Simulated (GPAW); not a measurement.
Computed results, one entry a study.

```cif
data_agi
_symmetry_space_group_name_H-M 'P6_3mc'
_symmetry_Int_Tables_number 186
_cell_length_a 4.5900
_cell_length_b 4.5900
_cell_length_c 7.5200
_cell_angle_alpha 90.000
_cell_angle_beta 90.000
_cell_angle_gamma 120.000
_cell_volume 137.21
loop_
_atom_site_label
_atom_site_type_symbol
_atom_site_symmetry_multiplicity
_atom_site_Wyckoff_symbol
_atom_site_fract_x
_atom_site_fract_y
_atom_site_fract_z
_atom_site_occupancy
I1 I 2 b 0.33333 0.66667 0.50000 1
Ag1 Ag 2 b 0.33333 0.66667 0.13000 1
_calc_subject 'How AgI (Iodargyrite) absorbs and reflects light'
_calc_method 'DFT, PBE, plane-wave PAW (GPAW data sets), scalar-relativistic, RPA, optical limit (and 2 further levels or steps)'
_calc_program 'GPAW 26.7.0'
_calc_settings_of_one_run 'response mesh 8×8×4, line width 0.15 eV, local field cutoff 60 eV, cutoff 500 eV, RPA kernel'
_calc_cost '3 runs, 7.4 min in all on 1 thread of Arm Neoverse V1, shared host (the runs of this entry)'
_calc_notes 'The database entry behind the starting cell is an old determination (1935). The mesh misses the corner K of the hexagonal zone, so gaps read from it can be too wide where band edges lie there. In this version of GPAW the matrix elements of the optical limit are incomplete, which can lower ε − 1 by up to a tenth where first-row anions or d states rule, and shift it by more in d metals. Excitons and phonon-assisted transitions are missing; PBE gaps are as a rule too small, which pulls the onset down and ε∞ up. Distinct maxima of Im ε, read by a parabola through the highest points, lie at 4.93 eV (4.4), 6.14 eV (5.6), 7.11 eV (4.8) and 7.75 eV (4.4) for E ∥ x. Spin-orbit coupling is left out although heavy atoms are present.'
_calc_electronic_dielectric_constant_eps_infinity_mean_over_x_y_and_z_by_symmetry_where_fewer_were_run_rpa '4.94'
_calc_main_peak_of_im_epsilon_first_axis '6.14 eV'
```

[Machine, clock and banner lines and Python warnings are left out of the logs.]

[Logs are printed without paths, hosts, clocks, repeated set-up lines and the standing remarks that a program may print on its own settings, such as how far it seeks lower states.]

[Hosts, paths, dates, database ids (printed as entryN), source tags and the programs' standing remarks are cut or masked in the printed files.]
